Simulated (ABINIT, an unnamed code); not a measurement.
# Do two plane-wave codes agree on InS (Pnnm)?, part 2 of 2

At matched settings, how closely do two programs agree for InS (Pnnm)?

ABINIT 10.8.3 and the unnamed code; LDA and many-body steps on it, plane waves. Known limits of the many-body steps: not at the basis limit; no spin-orbit coupling; coarse k mesh.

So far. Step 3 (Screening, 4×1×4 mesh, 150 bands, screening to 114.3 eV): Local fields lower ε∞ by 12 %. On a Γ-centred mesh this coarse the value itself is usually too large, while a short band sum pulls it down. Step 4 (ABINIT, norm-conserving, Godby-Needs plasmon pole): The gap on the mesh goes from 1.44 eV to 2.28 eV, a correction of +0.83 eV.

The database entry behind the starting cell differs from later determinations by our own check (old, unrefined inner coordinates), so it need not match the best structure at ambient conditions.

**5. The unnamed code, norm-conserving, Godby-Needs plasmon pole**

This step: unnamed code; G0W0 on LDA, plane waves, norm-conserving pseudopotentials.

Now the one-shot GW correction: screening in the RPA, then the self-energy of the levels asked for.

File input.yaml:

```yaml
crystal:
  lattice:
    - [4.443, 0.0, 0.0]
    - [0.0, 10.642, 0.0]
    - [0.0, 0.0, 3.94]
  atoms:
    - { symbol: In, position: [0.125, 0.121, 0.0] }
    - { symbol: In, position: [0.875, 0.879, 0.0] }
    - { symbol: In, position: [0.625, 0.379, 0.5] }
    - { symbol: In, position: [0.375, 0.621, 0.5] }
    - { symbol: S, position: [0.995, 0.355, 0.0] }
    - { symbol: S, position: [0.005, 0.645, 0.0] }
    - { symbol: S, position: [0.495, 0.145, 0.5] }
    - { symbol: S, position: [0.505, 0.855, 0.5] }
kpoints:
  mp_grid: { grid: [4, 1, 4] }
hamiltonian:
  xc: lda
  pseudopotentials: { kind: nc, accuracy: stringent }
scf:
  occupations: { method: fixed }
gw:
  n_empty_bands: 96
  ecut_chi: 114.29
  qp_bands: [v2, c2]
  qp_kpoints: [[0.5, 0.0, 0.0], [0.0, 0.0, 0.0]]
  screening: { model: godby_needs }
  pair_densities: pseudo
  plasmon_pole_fit_frequency: 28.273
basis:
  ecutwfc: 897.98
```

Run with:

```bash
dft run input.yaml --threads 4 --pin off --max-ram 14745MiB --backend cpu --events-out ev --progress --plain --runs-dir out
```

Numbers of over 12 decimals in the logs are rounded to 6 here.

The program printed:

```text
Warning: basis.ecutwfc = 897.98 eV is below the records' recommended 1115.666836 eV, and the density's cutoff is lower with it unless basis.ecutrho_ratio is high enough to keep the records' density cutoff: compare with a run at a higher cutoff
Engine: dft, x86_64-unknown-linux-gnu
Pseudopotentials: kind: nc
Pseudopotential: In, nc, valence charge 21, recommended cutoff 1115.666836 eV (normal), In.nc.paw (PseudoDojo's, or run here from an input of PseudoDojo's; its table is named by hamiltonian.pseudopotentials.accuracy)
Pseudopotential: S, nc, valence charge 6, recommended cutoff 734.707429 eV (normal), S.nc.paw (PseudoDojo's, or run here from an input of PseudoDojo's; its table is named by hamiltonian.pseudopotentials.accuracy)
Functional definition: SPW92
  exchange = slater_x
  correlation = pw_c
Crystal: 8 atoms, lattice volume = 186.293 Å³
Basis set: ecut = 897.98 eV, 11391 PW (Γ)
Bands: 65, of which v1, the nominal top of the filled ones, is band 54 counted from 1 (53 counted from 0)
Symmetry: 8 space group operations
Space group: Pnnm (ITA 58), of the structure as read, at distance tolerance 5.7e-5 Å
k-points: 9 of 16
Non-local potential: In, projectors of the file, l = 0: 2, l = 1: 2, l = 2: 2
Non-local potential: S, projectors of the file, l = 0: 2, l = 1: 2, l = 2: 2
Initial density: superposition of atomic densities (chi_scale 0.1, normalization cell, long waves kept (reshape's long-wave potential 0.01 eV rms))
Initial wavefunctions: pseudopotential atomic-orbital guess
Functional: x = slater, c = lda
SCF iter   1: F=—  HF=-22906.862851 eV  |F-HF|=—  |Δ(HF+E_count)|=         —  Δρ=3.07e-2  dr2=1.41e0  ethr=3.10e-3  ⟨swp⟩=5.0  Hψ=1799  notcnv=0  defer=80
preconditioner: auto → Resta (q_TF=auto, 2.491 Å⁻¹)  ε∞=3.8  [insulator: Δε(μ)=1.508 eV  Ē_g=14.165 eV  n_scr=56 (ndim 8)  ℏωp=23.7 eV  f_vac=0.000  ε∞_Penn≈3.8]
SCF iter   2: F=—  HF=-22906.512163 eV  |F-HF|=—  |Δ(HF+E_count)|=   3.51e-1  Δρ=1.55e-2  dr2=4.00e-1  ethr=1.30e-3  ⟨swp⟩=2.1  Hψ=694  notcnv=0  defer=81
SCF iter   3: F=—  HF=-22906.418333 eV  |F-HF|=—  |Δ(HF+E_count)|=   9.38e-2  Δρ=2.88e-3  dr2=1.14e-2  ethr=3.70e-4  ⟨swp⟩=2.7  Hψ=939  notcnv=0  defer=81
SCF iter   4: F=—  HF=-22906.415992 eV  |F-HF|=—  |Δ(HF+E_count)|=   2.34e-3  Δρ=8.23e-4  dr2=1.32e-3  ethr=1.05e-5  ⟨swp⟩=2.7  Hψ=1005  notcnv=0  defer=81
SCF iter   5: F=—  HF=-22906.415817 eV  |F-HF|=—  |Δ(HF+E_count)|=   1.75e-4  Δρ=1.88e-4  dr2=5.18e-5  ethr=1.22e-6  ⟨swp⟩=2.0  Hψ=877  notcnv=0  defer=81
SCF iter   6: F=—  HF=-22906.415836 eV  |F-HF|=—  |Δ(HF+E_count)|=   1.91e-5  Δρ=4.40e-5  dr2=4.08e-6  ethr=4.79e-8  ⟨swp⟩=3.0  Hψ=1094  notcnv=0  defer=81
SCF iter   7: F=—  HF=-22906.415836 eV  |F-HF|=—  |Δ(HF+E_count)|=   6.62e-8  Δρ=9.84e-6  dr2=1.10e-7  ethr=3.77e-9  ⟨swp⟩=2.0  Hψ=877  notcnv=0  defer=81
SCF iter   8: F=-22906.415836 eV  HF=-22906.415836 eV  |F-HF|=1.51e-9  |Δ(HF+E_count)|=   2.45e-8  Δρ=1.70e-6  dr2=5.76e-9  ethr=9.26e-11  ⟨swp⟩=11.4  Hψ=2404  notcnv=0
SCF 1 converged in 8 iterations: F = -22906.415836 eV  dr2 = 5.76e-9
NSCF: frozen V_eff on 9 k-points
G₀W₀ screening: q 1/9
[... further progress lines ...]
NSCF: frozen V_eff on 1 k-points
NSCF: frozen V_eff on 1 k-points
[...]
SCF converged after 8 iterations
Free energy (F): -22906.415836 eV
Harris-Foulkes:  -22906.415836 eV  (|F-HF|=1.51e-9)
Internal energy: -22906.415836 eV  (E = F + TS)
E sigma→0 (E₀):  -22906.415836 eV
Fermi energy:    8.612054 eV
--- Per-component energies (eV) ---
  E_band       = -2460.712914
  E_kinetic    = 7767.448910
  E_local      = -21280.364745  (includes V_loc(G=0)·N_el)
  E_nonlocal   = -1705.784790
  E_hartree    = 7809.174228
  E_xc         = -3379.073144
  E_vxc        = -2860.359985  (∫ρ·V_xc dr)
  E_ewald      = -12117.816296
  E_smearing   = -0.000000  (= −TS)
  E_closure    = -0.000000  (closes the sum)
  Σ components = -22906.415836   (vs F -22906.415836, Δ=0.00e0)
--- Band table (eV; the first three rows and the last of 9) ---
  k-point 0: bands = [... 50 lower, 7.1119, 7.6085, 7.7285, 7.9272, 10.0552, 11.2055, 11.9704, 12.2406, ... 7 higher]
  k-point 1: bands = [... 50 lower, 7.4346, 7.6638, 7.7146, 7.9240, 11.0767, 11.2988, 11.5087, 12.2624, ... 7 higher]
  k-point 2: bands = [... 50 lower, 7.7885, 7.7885, 7.9959, 7.9959, 10.7703, 10.7703, 11.6261, 11.6261, ... 7 higher]
  k-point 8: bands = [... 50 lower, 6.2866, 6.2866, 6.9133, 6.9133, 10.9147, 10.9147, 12.6569, 12.6569, ... 7 higher]
--- G₀W₀: ω_p = 28.2730 eV, 16 q-points, 96 empty bands' worth ---
  eigenvalues of the whole cell's RPA ε∞ on this k-mesh (on a slab, of 1 + 4πα/V) = 6.8644, 7.8225, 8.5818; static W/v taken at q = 0 is 0.132609
  GN-PPA: 1111958/4276327 pairs with Re ω̃² < 0 across q-mesh
    ik  band        ε_KS         Σx   Σc(E_QP)       V_xc       Z   E_QP_lin       E_QP  E_QP is
     0    53      7.7285   -16.4019     2.7507   -13.4598  0.7680     7.5367     7.5370  root
     0    54      7.9272   -14.9841     2.0481   -12.9112  0.7751     7.9023     7.9023  root
     0    55     10.0552    -9.4516    -2.7639   -13.1293  0.7912    10.9732    10.9690  root
     0    56     11.2055    -9.5672    -3.0191   -13.4393  0.7793    12.0624    12.0584  root
     6    53      8.6121   -14.1885     1.4342   -12.8000  0.7871     8.6579     8.6579  root
     6    54      8.6121   -14.1885     1.4342   -12.8000  0.7871     8.6579     8.6579  root
     6    55     10.6653    -8.3674    -2.9895   -12.2121  0.7993    11.5245    11.5205  root
     6    56     10.6653    -8.3674    -2.9895   -12.2121  0.7993    11.5245    11.5205  root
```

Elapsed: 61 s, on 4 threads of Intel Xeon Platinum 8375C at 2.90GHz (Ice Lake), shared host; peak memory 1.3 GiB.

This step gave:

```
G0W0 gap on the points computed : 2.311 eV
starting gap on the mesh        : 1.443 eV
Z at the valence top            : 0.7871
Z at the conduction bottom      : 0.7912
k of the valence top            : -0.5, 0, 0
k of the conduction bottom      : 0, 0, 0
gap by the linearised equation  : 2.315 eV
```

Against G0W0 in ABINIT (4×1×4 mesh, 150 bands, screening to 114.3 eV, Godby-Needs plasmon pole), the gap moves by +0.034 eV.

**6. The unnamed code, PAW, contour deformation**

This step: G0W0 on LDA, plane waves, PAW.

Changes to input.yaml since step 5:

```diff
@@ -18,3 +18,2 @@
   xc: lda
-  pseudopotentials: { kind: nc, accuracy: stringent }
 scf:
@@ -26,6 +25,2 @@
   qp_kpoints: [[0.5, 0.0, 0.0], [0.0, 0.0, 0.0]]
-  screening: { model: godby_needs }
-  pair_densities: pseudo
-  plasmon_pole_fit_frequency: 28.273
-basis:
-  ecutwfc: 897.98
+  screening: { model: contour_deformation }
```

The program printed:

```text
[...]
Crystal: 8 atoms, lattice volume = 186.293 Å³
Basis set: ecut = 420 eV, 3645 PW (Γ)
Bands: 46, of which v1, the nominal top of the filled ones, is band 38 counted from 1 (37 counted from 0)
Symmetry: 8 space group operations
[...]
k-points: 9 of 16
[...]
SCF iter   1: F=—  HF=-25311.420967 eV  |F-HF|=—  |Δ(HF+E_count)|=         —  Δρ=1.01e-2  dr2=2.29e-1  ethr=1.77e-3  ⟨swp⟩=5.0  Hψ=1321  notcnv=0  defer=51
[...]
SCF iter   6: F=-25311.352420 eV  HF=-25311.352420 eV  |F-HF|=2.51e-8  |Δ(HF+E_count)|=   6.86e-7  Δρ=6.04e-6  dr2=7.74e-8  ethr=1.32e-10  ⟨swp⟩=8.4  Hψ=1743  notcnv=0
SCF 1 converged in 6 iterations: F = -25311.352420 eV  dr2 = 7.74e-8
[...]
NSCF: frozen V_eff on 9 k-points
G₀W₀ screening: q 1/9
[... further progress lines ...]
[...]
SCF converged after 6 iterations
Free energy (F): -25311.352420 eV
[...]
Internal energy: -25311.352420 eV  (E = F + TS)
E sigma→0 (E₀):  -25311.352420 eV
Fermi energy:    7.173981 eV
[...]
--- Band table (eV; the first three rows and the last of 9) ---
  k-point 0: bands = [... 34 lower, 5.6722, 6.1678, 6.2881, 6.4888, 8.6150, 9.7677, 10.5315, 10.8029, ... 4 higher]
  k-point 1: bands = [... 34 lower, 5.9965, 6.2275, 6.2773, 6.4855, 9.6359, 9.8618, 10.0671, 10.8234, ... 4 higher]
  k-point 2: bands = [... 34 lower, 6.3517, 6.3517, 6.5590, 6.5590, 9.3312, 9.3312, 10.1883, 10.1883, ... 4 higher]
  k-point 8: bands = [... 34 lower, 4.8500, 4.8500, 5.4742, 5.4742, 9.4764, 9.4764, 11.2168, 11.2168, ... 4 higher]
--- G₀W₀: contour deformation, 6 samples at zero and on the imaginary axis and 1 off it, 16 q-points, 96 empty bands' worth ---
[...]
0    37      6.2881   -18.4445     2.6859   -15.8964  0.7344     6.4254     6.4258  root
     0    38      6.4888   -16.6999     2.0013   -14.9466  0.7450     6.7358     6.7367  root
     0    39      8.6150   -11.3787    -2.8729   -15.3484  0.7685     9.7277     9.7118  root
     0    40      9.7677   -11.7360    -3.1697   -16.0111  0.7511    10.8972    10.8732  root
     6    37      7.1740   -15.8578     1.3983   -14.7400  0.7619     7.4536     7.4545  root
     6    38      7.1740   -15.8578     1.3983   -14.7400  0.7619     7.4536     7.4545  root
     6    39      9.2258   -10.0090    -3.0524   -14.0824  0.7780    10.2618    10.2467  root
     6    40      9.2258   -10.0090    -3.0524   -14.0824  0.7780    10.2618    10.2467  root
```

Run time: 28 s. Hardware: 4 threads; peak memory 0.67 GiB.

Numbers from this step:

```
G0W0 gap on the points computed : 2.257 eV
starting gap on the mesh        : 1.441 eV
Z at the valence top            : 0.7619
Z at the conduction bottom      : 0.7685
k of the valence top            : -0.5, 0, 0
k of the conduction bottom      : 0, 0, 0
gap by the linearised equation  : 2.274 eV
```

Against G0W0 in ABINIT (4×1×4 mesh, 150 bands, screening to 114.3 eV, Godby-Needs plasmon pole), the gap moves by −0.020 eV.

**7. Side by side**

Times are wall times on the hardware named with each run, good to a factor of about two.

| run | mesh | bands | screening cutoff (eV) | DFT gap (eV) | gap on the mesh (eV) | direct (eV) | ε∞ used | time |
| --- | --- | --- | --- | --- | --- | --- | --- | --- |
| ABINIT, norm-conserving, Godby-Needs plasmon pole | 4×1×4 | 150 | 114.3 | 1.442 | 2.277 | 2.831 | 8.43 | - |
| unnamed code, norm-conserving, Godby-Needs plasmon pole | 4×1×4 | 150 | 114.29 | 1.443 | 2.311 | - | 7.76 | 61 s |
| unnamed code, PAW, contour deformation | 4×1×4 | 134 | 114.29 | 1.441 | 2.257 | - | 7.77 | 28 s |

**8. What came out**

| Item | Value |
| --- | --- |
| ABINIT, norm-conserving, Godby-Needs plasmon pole | 2.277 eV |
| unnamed code, norm-conserving, Godby-Needs plasmon pole | 2.311 eV |
| unnamed code, PAW, contour deformation | 2.257 eV |
| known limits | not at the basis limit; no spin-orbit coupling; coarse k mesh |

In words: unnamed code, norm-conserving, Godby-Needs plasmon pole lies +0.034 eV from ABINIT, norm-conserving, Godby-Needs plasmon pole; the starts differ by +0.001 eV and the shifts by +0.033 eV. The unnamed code solves the quasiparticle equation for its root while ABINIT linearises it; linearised, the unnamed code gives 2.315 eV, +0.038 eV from ABINIT. The unnamed code, PAW, contour deformation lies −0.020 eV from ABINIT, norm-conserving, Godby-Needs plasmon pole; the starts differ by −0.001 eV and the shifts by −0.019 eV. The unnamed code solves the quasiparticle equation for its root while ABINIT linearises it; linearised, the unnamed code gives 2.274 eV, −0.003 eV from ABINIT. Rows with PAW differ in potentials and in the treatment of core-valence exchange; only pairs with norm-conserving files and the same frequency model test the programs themselves. The unnamed code builds its density on the GW mesh itself and its time holds the whole chain; ABINIT read a density from a denser mesh. Bands and cutoff are finite, so the gap is not at the basis limit. The miss can reach some tenths of an eV and take either sign; the mesh is an error of its own. In the G0W0 runs levels were corrected at 2 k points alone, so a gap called «on the mesh» is the least over those, and an edge elsewhere would be missed. A denser mesh or path gives a starting gap of 0.55 eV: the GW mesh misses a band edge, so its gaps are not the fundamental one. The 4×1×4 mesh is coarse for this cell (its supercell is 11 Å along the shortest edge). The RPA ε∞ on it, from the LDA start, is 6.86, 7.82 and 8.58; such meshes misread the long-range screening, most where the gap is narrow. The many-body steps are scalar-relativistic: spin-orbit coupling is not in them.

[Paths, hosts, dates, memory and timing lines, banners, echoed tables and standing remarks are left out of the program output.]

[Logs are printed without paths, hosts, clocks, repeated set-up lines and the standing remarks that a program may print on its own settings, such as how far it seeks lower states.]

[Runs of the session that timed out or met a known fault of the program may be left out.]

[Hosts, paths, dates, database ids (printed as entryN), source tags and the programs' standing remarks are cut or masked in the printed files.]

[G0W0 gaps are taken among the corrected bands and points alone; a level outside them can change the order at an edge.]

[Where the unnamed code stands beside ABINIT at settings called matched, ABINIT's density can come from a denser mesh and the files from another edition; pairs whose starting gaps differed by over 0.03 eV were left out, so agreement reads better than it is.]
